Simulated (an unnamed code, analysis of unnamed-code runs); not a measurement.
# Sn_Li in LiCl (Fm-3m), charge +1

Wanted: the geometry of Sn_Li at charge +1 in LiCl (Fm-3m), and the states that it brings. We take a cell of 64 host atoms with 1 Li taken out and 1 Sn put in.

Calculated with the unnamed code; plane-wave PAW DFT, r2SCAN; relaxation and single points of a defect supercell at fixed charge in a uniform background.

### 1. The structure

The cell holds 64 atoms: 31 Li, 32 Cl and 1 Sn. Its edges and angles: a = 10.224 Å, b = 10.224 Å, c = 10.224 Å, α = 90.0°, β = 90.0°, γ = 90.0°. It derives from LiCl (space group Fm-3m). Nearest the centre at fractional (0.500, 0.500, 0.500): Sn57 at 0.00 Å, Cl31 at 2.56 Å, Cl61 at 2.56 Å, Cl53 at 2.56 Å, Cl63 at 2.56 Å, Cl62 at 2.56 Å, Cl46 at 2.56 Å, Li12 at 3.61 Å. The cell carries charge +1.

Coordinates:

```xyz
64
Lattice="10.2237 0.0000 0.0000 0.0000 10.2237 0.0000 0.0000 0.0000 10.2237" Properties=species:S:1:pos:R:3 pbc="T T T"
Li    0.0000    0.0000    0.0000
Li    0.0000    2.5559    2.5559
Li    2.5559    0.0000    2.5559
Li    2.5559    2.5559    0.0000
Cl    0.0000    0.0000    2.5559
Cl    0.0000    2.5559    0.0000
Cl    2.5559    0.0000    0.0000
Cl    2.5559    2.5559    2.5559
Li    0.0000    0.0000    5.1118
Li    0.0000    2.5559    7.6678
Li    2.5559    0.0000    7.6678
Li    2.5559    2.5559    5.1118
Cl    0.0000    0.0000    7.6678
Cl    0.0000    2.5559    5.1118
Cl    2.5559    0.0000    5.1118
Cl    2.5559    2.5559    7.6678
Li    0.0000    5.1118    0.0000
Li    0.0000    7.6678    2.5559
Li    2.5559    5.1118    2.5559
Li    2.5559    7.6678    0.0000
Cl    0.0000    5.1118    2.5559
Cl    0.0000    7.6678    0.0000
Cl    2.5559    5.1118    0.0000
Cl    2.5559    7.6678    2.5559
Li    0.0000    5.1118    5.1118
Li    0.0000    7.6678    7.6678
Li    2.5559    5.1118    7.6678
Li    2.5559    7.6678    5.1118
Cl    0.0000    5.1118    7.6678
Cl    0.0000    7.6678    5.1118
Cl    2.5559    5.1118    5.1118
Cl    2.5559    7.6678    7.6678
Li    5.1118    0.0000    0.0000
Li    5.1118    2.5559    2.5559
Li    7.6678    0.0000    2.5559
Li    7.6678    2.5559    0.0000
Cl    5.1118    0.0000    2.5559
Cl    5.1118    2.5559    0.0000
Cl    7.6678    0.0000    0.0000
Cl    7.6678    2.5559    2.5559
Li    5.1118    0.0000    5.1118
Li    5.1118    2.5559    7.6678
Li    7.6678    0.0000    7.6678
Li    7.6678    2.5559    5.1118
Cl    5.1118    0.0000    7.6678
Cl    5.1118    2.5559    5.1118
Cl    7.6678    0.0000    5.1118
Cl    7.6678    2.5559    7.6678
Li    5.1118    5.1118    0.0000
Li    5.1118    7.6678    2.5559
Li    7.6678    5.1118    2.5559
Li    7.6678    7.6678    0.0000
Cl    5.1118    5.1118    2.5559
Cl    5.1118    7.6678    0.0000
Cl    7.6678    5.1118    0.0000
Cl    7.6678    7.6678    2.5559
Sn    5.1118    5.1118    5.1118
Li    5.1118    7.6678    7.6678
Li    7.6678    5.1118    7.6678
Li    7.6678    7.6678    5.1118
Cl    5.1118    5.1118    7.6678
Cl    5.1118    7.6678    5.1118
Cl    7.6678    5.1118    5.1118
Cl    7.6678    7.6678    7.6678
```

The host's dielectric constants go in as inputs: 3.15 for the electrons alone, 9.36 with the ions, computed on the host (DFPT, PBEsol, on the LDA cell), and a cell off the functional's own equilibrium shifts the ionic part.

The cell's shortest repeat is 10.2 Å.

### 2. Relaxation, r2SCAN

Random displacements of about 0.05 Å break the site symmetry at the start, so that the relaxation can reach a distorted minimum if there is one. Forces are taken at the zone centre alone. The cell holds 1 electron fewer than the neutral one, with a uniform background that keeps it neutral on the whole.

The input, qp1.relax_smeared/input.yaml:

```yaml
crystal:
  lattice:
    - [5.11184558, 0.0, 0.0]
    - [0.0, 5.11184558, 0.0]
    - [0.0, 0.0, 5.11184558]
  atoms:
    - { symbol: Li, position: [0.0, 0.0, 0.0] }
    - { symbol: Li, position: [0.0, 0.5, 0.5] }
    - { symbol: Li, position: [0.5, 0.0, 0.5] }
    - { symbol: Li, position: [0.5, 0.5, 0.0] }
    - { symbol: Cl, position: [0.0, 0.0, 0.5] }
    - { symbol: Cl, position: [0.0, 0.5, 0.0] }
    - { symbol: Cl, position: [0.5, 0.0, 0.0] }
    - { symbol: Cl, position: [0.5, 0.5, 0.5] }
  supercell: [2, 2, 2]
  defects: [{ substitution: { at: 56, symbol: Sn } }]
total_charge: 1
basis:
  ecutwfc: 500
  xc_grid: 2
hamiltonian:
  xc: r2scan
kpoints:
  mp_grid: { grid: [1, 1, 1] }
scf:
  occupations: { method: fermi_dirac, width: 0.01 }
  max_iter: 100
output:
  forces: true
  charged_corrections: { epsilon: 3.15, static_epsilon: 9.36 }
relax:
  f_tol: 0.01
  max_steps: 80
  random_displacement: { amplitude: 0.05, seed: 5774 }
checkpoint:
  write: "../qp1.relax_smeared.run"
  compress: false
  write_wavefunctions: true
  write_every: 100000
```

Command:

```
$ dft run input.yaml --threads 4 --pin off --max-ram 14131MiB --backend cpu --events-out ev --progress --plain --runs-dir out
```

Numbers of over 12 decimals in the logs are rounded to 6 here.

What it wrote:

```text
[... repeated set-up lines and file paths are left out, and long positions are rounded to six places ...]
Engine: dft, aarch64-unknown-linux-gnu
Pseudopotentials: kind: paw
Pseudopotential: Li, paw, valence charge 3, recommended cutoff 500 eV (meta_gga), Li.paw
Pseudopotential: Cl, paw, valence charge 7, recommended cutoff 500 eV (meta_gga), Cl.paw
Pseudopotential: Sn, paw, valence charge 14, recommended cutoff 500 eV (meta_gga), Sn.paw
Functional definition: r2SCAN
  parameter k0 = 0.174
  parameter k1 = 0.065
  parameter a1 = 4.9479
  exchange = r2scan_x(k0 = k0, k1 = k1, a1 = a1)
  correlation = r2scan_c
Crystal: 64 atoms, lattice volume = 1068.620 Å³
Basis set: ecut = 500 eV, 27201 PW (Γ), exchange–correlation on 150×150×150 points (8 copies of the dense FFT grid, shifted against one another)
Bands: 229, of which v1, the nominal top of the filled ones, is band 165 counted from 1 (164 counted from 0)
Symmetry: 1 space group operations
k-points: 1
Non-local potential: Li, projectors of the file, l = 0: 3, l = 1: 2, l = 2: 1
Non-local potential: Cl, projectors of the file, l = 0: 2, l = 1: 2, l = 2: 2
Non-local potential: Sn, projectors of the file, l = 0: 2, l = 1: 2, l = 2: 2, l = 3: 2
PAW form: soft (Blöchl's): semilocal exchange-correlation on the pseudo side does not see the compensation charge
PAW frozen core: Cl, regenerated for the run's functional (the file was generated under x = pbe(κ = 0.804, μ = 0.219515), c = pbe(β = 0.066725))
PAW frozen core: Sn, regenerated for the run's functional (the file was generated under x = pbe(κ = 0.804, μ = 0.219515), c = pbe(β = 0.066725))
PAW one-centre angular grid: Li, 302 points (default); XC on 327 of its mesh's 2665 points in the sphere
PAW one-centre angular grid: Cl, 302 points (default); XC on 160 Gauss nodes
PAW one-centre angular grid: Sn, 590 points (default); XC on 249 of its mesh's 2787 points in the sphere
Initial density: superposition of atomic densities (neutral atoms scaled as one to the charged cell's electrons: chi_scale 0, normalization atom), corrected by the library's trained network
Initial wavefunctions: pseudopotential atomic-orbital guess
Functional: x = r2scan, c = r2scan; τ floored in thin density (d = 2e-4 eV/Å³)
SCF iter   1: F=—  HF=-47201.318906 eV  |F-HF|=—  |Δ(HF+E_count)|=         —  Δρ=5.10e-3  dr2=1.56e-1  dr2_τ=8.60e-2  ethr=1.77e-3  ⟨swp⟩=11.0  Hψ=1443  notcnv=0  defer=33
preconditioner: auto → Resta (q_TF=auto, 2.243 Å⁻¹)  ε∞=2.7  [insulator: Δε(μ)=3.846 eV  Ē_g=13.935 eV  σ=0.010 eV  W_gap=1.00  n_scr=202 (ndim 8)  ℏωp=18.2 eV  f_vac=0.000  D(μ)=0.00/eV (n_scr^D=0)  ε∞_Penn≈2.7]
SCF iter   2: F=—  HF=-47201.990607 eV  |F-HF|=—  |Δ(HF+E_count)|=   6.72e-1  Δρ=2.79e-3  dr2=5.19e-2  dr2_τ=1.63e-3  ethr=4.74e-5  ⟨swp⟩=3.0  Hψ=406  notcnv=0  defer=59
SCF iter   3: F=—  HF=-47201.995815 eV  |F-HF|=—  |Δ(HF+E_count)|=   5.21e-3  Δρ=5.34e-4  dr2=2.50e-3  dr2_τ=5.10e-4  ethr=1.57e-5  ⟨swp⟩=3.0  Hψ=277  notcnv=0  defer=59
SCF iter   4: F=—  HF=-47201.994537 eV  |F-HF|=—  |Δ(HF+E_count)|=   1.28e-3  Δρ=1.23e-4  dr2=1.21e-4  dr2_τ=1.23e-5  ethr=7.57e-7  ⟨swp⟩=2.0  Hψ=308  notcnv=0  defer=59
SCF iter   5: F=—  HF=-47201.994603 eV  |F-HF|=—  |Δ(HF+E_count)|=   6.57e-5  Δρ=2.64e-5  dr2=1.06e-5  dr2_τ=1.01e-6  ethr=3.67e-8  ⟨swp⟩=2.0  Hψ=304  notcnv=0  defer=59
SCF iter   6: F=-47201.994605 eV  HF=-47201.994605 eV  |F-HF|=1.85e-8  |Δ(HF+E_count)|=   2.38e-6  Δρ=7.12e-6  dr2=7.59e-7  dr2_τ=4.63e-8  ethr=7.58e-10  ⟨swp⟩=5.0  Hψ=698  notcnv=0
SCF 1 converged in 6 iterations: F = -47201.994605 eV  dr2 = 7.59e-7
  greatest PAW one-centre occupation: 0.999 electrons in one spin orbital (limit 2), on the Li atom at site 58 (counted from 0), in its partial waves of l = 0
relax step   1: F+E_penalty+E_count = -47201.99460504 eV  Δ(F+E_penalty+E_count) = +0.000e0 eV  max|allowed force component| = 2.255e0 eV/Å  Δτ_max = 0.0000 Å  (6 SCF iters, dr2 threshold 2.50e-6 eV, accepted)
[... the SCF cycles and remarks between the steps are left out from here to the last step ...]
relax step   2: F+E_penalty+E_count = -47203.13411223 eV  Δ(F+E_penalty+E_count) = -1.140e0 eV  max|allowed force component| = 2.606e-1 eV/Å  Δτ_max = 0.1949 Å  (5 SCF iters, dr2 threshold 1.00e-4 eV, accepted)
relax step   3: F+E_penalty+E_count = -47203.33693477 eV  Δ(F+E_penalty+E_count) = -2.028e-1 eV  max|allowed force component| = 1.923e-1 eV/Å  Δτ_max = 0.1249 Å  (6 SCF iters, dr2 threshold 4.24e-6 eV, accepted)
relax step   4: F+E_penalty+E_count = -47203.34829302 eV  Δ(F+E_penalty+E_count) = -1.136e-2 eV  max|allowed force component| = 4.276e-3 eV/Å  Δτ_max = 0.0226 Å  (5 SCF iters, dr2 threshold 2.31e-6 eV, accepted)
iter 1 solved again at ethr=1.40e-10 eV; its pass at ethr=3.10e-3 eV (dr2=4.61e-7 eV) is discarded
SCF iter   1: F=—  HF=-47203.348293 eV  |F-HF|=—  |Δ(HF+E_count)|=         —  Δρ=7.16e-6  dr2=4.61e-7  dr2_τ=5.21e-8  ethr=1.40e-10  ⟨swp⟩=1.0  Hψ=638  notcnv=0  defer=56
SCF iter   2: F=—  HF=-47203.348293 eV  |F-HF|=—  |Δ(HF+E_count)|=   1.58e-7  Δρ=3.92e-6  dr2=1.10e-7  dr2_τ=1.14e-8  ethr=1.40e-10  ⟨swp⟩=2.0  Hψ=307  notcnv=0  defer=56
SCF iter   3: F=-47203.348293 eV  HF=-47203.348293 eV  |F-HF|=9.62e-9  |Δ(HF+E_count)|=   1.25e-7  Δρ=1.19e-6  dr2=1.51e-8  dr2_τ=1.11e-9  ethr=3.03e-11  ⟨swp⟩=4.0  Hψ=657  notcnv=0
SCF 5 converged in 3 iterations: F = -47203.348293 eV  dr2 = 1.51e-8
relax step   5: F+E_penalty+E_count = -47203.34829318 eV  Δ(F+E_penalty+E_count) = -1.591e-7 eV  max|allowed force component| = 4.202e-3 eV/Å  Δτ_max = 0.0000 Å  (3 SCF iters, accepted)
NSCF: frozen V_eff on 1 k-points
the band table was solved once a step of the walk had ended and its energy, with any forces and stress, was formed, with the checks that follow a solve (1205 applications of the Hamiltonian). They found nothing against the state; [...]
iter 1 solved again at ethr=4.62e-12 eV; its pass at ethr=3.10e-3 eV (dr2=1.53e-8 eV) is discarded
SCF iter   1: F=—  HF=-47203.348293 eV  |F-HF|=—  |Δ(HF+E_count)|=         —  Δρ=1.19e-6  dr2=1.51e-8  dr2_τ=1.11e-9  ethr=4.62e-12  ⟨swp⟩=1.0  Hψ=638  notcnv=0
SCF iter   2: F=-47203.348293 eV  HF=-47203.348293 eV  |F-HF|=4.55e-9  |Δ(HF+E_count)|=   7.45e-9  Δρ=7.27e-7  dr2=5.49e-9  dr2_τ=2.75e-10  ethr=4.58e-12  ⟨swp⟩=3.0  Hψ=495  notcnv=0
SCF 6 converged in 2 iterations: F = -47203.348293 eV  dr2 = 5.49e-9
NSCF: frozen V_eff on 1 k-points
the band table was solved once a step of the walk had ended and its energy, with any forces and stress, was formed, with the checks that follow a solve (869 applications of the Hamiltonian). They found nothing against the state; [...]
SCF converged after 2 iterations
Free energy (F): -47203.348293 eV
Harris-Foulkes:  -47203.348293 eV  (|F-HF|=4.55e-9)
Internal energy: -47203.348293 eV  (E = F + TS)
E sigma→0 (E₀):  -47203.348293 eV
Fermi energy:    5.374208 eV
--- Per-component energies (eV) ---
  E_band       = -3524.001663
  E_kinetic    = 6040.593704
  E_local      = -11447.394906  (includes V_loc(G=0)·N_el)
  E_nonlocal   = -159.343139
  E_hartree    = 3697.102937
  E_xc         = -4057.912983
  E_vxc        = -4913.499358  (∫ρ·V_xc dr)
  E_paw        = -26160.767595  (= ΣΔE_a)
  E_vpaw       = -700.173907  (= ΣTr[D̂ρ^β])
  E_aug_tail   = -0.002138  (compensation charges beyond the density's cutoff)
  E_vtau       = 261.611742  (kinetic-family band-sum trace: ∫τ·v_τ [+ j·A + Jᵃ·Aᵃ] dr)
  E_ewald      = -15111.994476
  E_core_change = -3.629698  (= ΣΔE_core)
  E_smearing   = -0.000000  (= −TS)
  E_closure    = -0.000000  (closes the sum)
  E_deformation_potential = 11.755860  (in the stress; not in F)
  Σ components = -47203.348293   (vs F -47203.348293, Δ=0.00e0)
--- Forces (eV/Å), atoms counted from 1 ---
  atom   1  Li     0.00074005    -0.00091064    -0.00046851
  atom   2  Li    -0.00016927     0.00020061     0.00023449
  [... 9 atoms left out ...]
  atom  12  Li     0.00028399     0.00092046    -0.00007194
  [... 18 atoms left out ...]
  atom  31  Cl     0.00235065     0.00081378    -0.00011316
  [... 2 atoms left out ...]
  atom  34  Li     0.00045197     0.00064212     0.00077941
  [... 7 atoms left out ...]
  atom  42  Li     0.00048057     0.00110377     0.00064911
  [... 3 atoms left out ...]
  atom  46  Cl    -0.00218402     0.00092253     0.00021721
  [... 6 atoms left out ...]
  atom  53  Cl    -0.00158353    -0.00049294     0.00092461
  [... 3 atoms left out ...]
  atom  57  Sn    -0.00016480    -0.00110339    -0.00039462
  [... 3 atoms left out ...]
  atom  61  Cl    -0.00114395     0.00022572    -0.00105891
  atom  62  Cl    -0.00086313    -0.00071217     0.00020713
  atom  63  Cl     0.00079752     0.00081194     0.00096650
  [... 1 atom left out ...]
  max |Σ_I F_I| component: 4.62e-4 eV/Å
--- Charged-cell corrections in eV (Makov–Payne, q = +1.000 e, ε = 9.360) ---
  F (periodic)     = -47203.348293  (uncorrected; the corrections below are reported, never added to it)
  E_corr1          = +0.213473  (monopole, q²α_M/2εL)
  F Makov-Payne    = -47203.134820  (F + E_corr1; no measured alignment; for a localised charge, not one spread in a band: unchecked)
  no potential alignment in this run, which stands beside a crystal: run the host's input off dft write-host-input, and read the two finished runs by dft place-levels (neither reads a slab, a wire or a sheet, whose cell leaves a vacuum)
--- Band table (eV) ---
  k-point 0: bands = ["-42.9776", "-42.9769", "-42.9764", "-42.9758", [... 221 left out ...] "12.5834", "12.6329", "12.6330", "12.7187"]
--- Relaxed structure (5 steps of the walk, 5 accepted, 0 SCFs on fresh bases) ---
  F+E_penalty+E_count = -47203.34829318 eV   max|allowed force component| = 4.202e-3 eV/Å
  atoms:
    - { symbol: Li, position: [0.000349, -9.259154061693973e-5, -0.000332] }
    - { symbol: Li, position: [0.000410, 0.247813, 0.247681] }
    [... 9 atoms left out ...]
    - { symbol: Li, position: [0.239727, 0.239246, 0.499625] }
    [... 18 atoms left out ...]
    - { symbol: Cl, position: [0.233523, 0.499666, 0.499639] }
    [... 2 atoms left out ...]
    - { symbol: Li, position: [0.500492, 0.239145, 0.239039] }
    [... 7 atoms left out ...]
    - { symbol: Li, position: [0.500483, 0.239148, 0.760193] }
    [... 3 atoms left out ...]
    - { symbol: Cl, position: [0.500622, 0.233081, 0.499630] }
    [... 6 atoms left out ...]
    - { symbol: Cl, position: [0.500594, 0.499785, 0.232953] }
    [... 3 atoms left out ...]
    - { symbol: Sn, position: [0.500319, 0.499836, 0.499704] }
    [... 3 atoms left out ...]
    - { symbol: Cl, position: [0.500565, 0.499738, 0.766454] }
    - { symbol: Cl, position: [0.500540, 0.766580, 0.499642] }
    - { symbol: Cl, position: [0.767015, 0.499655, 0.499573] }
    [... 1 atom left out ...]
```

Run time: 61 s. Hardware: 4 threads of Arm Neoverse V1, shared host; peak memory 1.5 GiB.

The steps of the relaxation:

```
step  energy less that of the first step (eV)  largest force component (eV/Å)
   1                                   0.0000                          2.2553
   2                                  -1.1395                          0.2606
   3                                  -1.3423                          0.1923
   4                                  -1.3537                          0.0043
   5                                  -1.3537                          0.0042
```

The atoms that moved most (Å, from the sites as typed, ahead of the random displacement, the mean shift of all atoms taken out):

```
atom      dx      dy      dz  length
Cl31  -0.173  -0.001   0.000   0.173
Cl61   0.002  -0.001   0.172   0.172
Cl62   0.001   0.172   0.000   0.172
Cl46   0.002  -0.171   0.000   0.171
Cl53   0.002   0.000  -0.171   0.171
Cl63   0.170  -0.001  -0.001   0.170
Li34   0.001  -0.109  -0.109   0.154
Li44   0.109  -0.108   0.000   0.154
```

The largest force component ends at 0.0042 eV/Å, within the tolerance of 0.01 eV/Å. The energy fell by 1.35 eV, counted from the randomly displaced start.

Neighbours of Sn57 at the end:

```
atom  distance (Å)
Cl63         2.727
Cl62         2.727
Cl61         2.727
Cl53         2.727
Cl46         2.727
Cl31         2.728
Li28         3.767
Li27         3.767
Li50         3.767
Li58         3.767
Li42         3.768
Li19         3.768
Li12         3.768
Li60         3.768
Li51         3.768
Li59         3.768
```

(Continued in part 2 of 2.)

[Logs are printed without paths, hosts, clocks, repeated set-up lines and the standing remarks that a program may print on its own settings, such as how far it seeks lower states.]

[Hosts, paths, dates, database ids (printed as entryN), source tags and the programs' standing remarks are cut or masked in the printed files.]

[A defect's name tells the site on which it was built; relaxed atoms can leave that site.]

[For some hosts the program warned that the k-mesh of the response run may be too coarse for force constants and the static dielectric constant; such warnings are not shown here.]
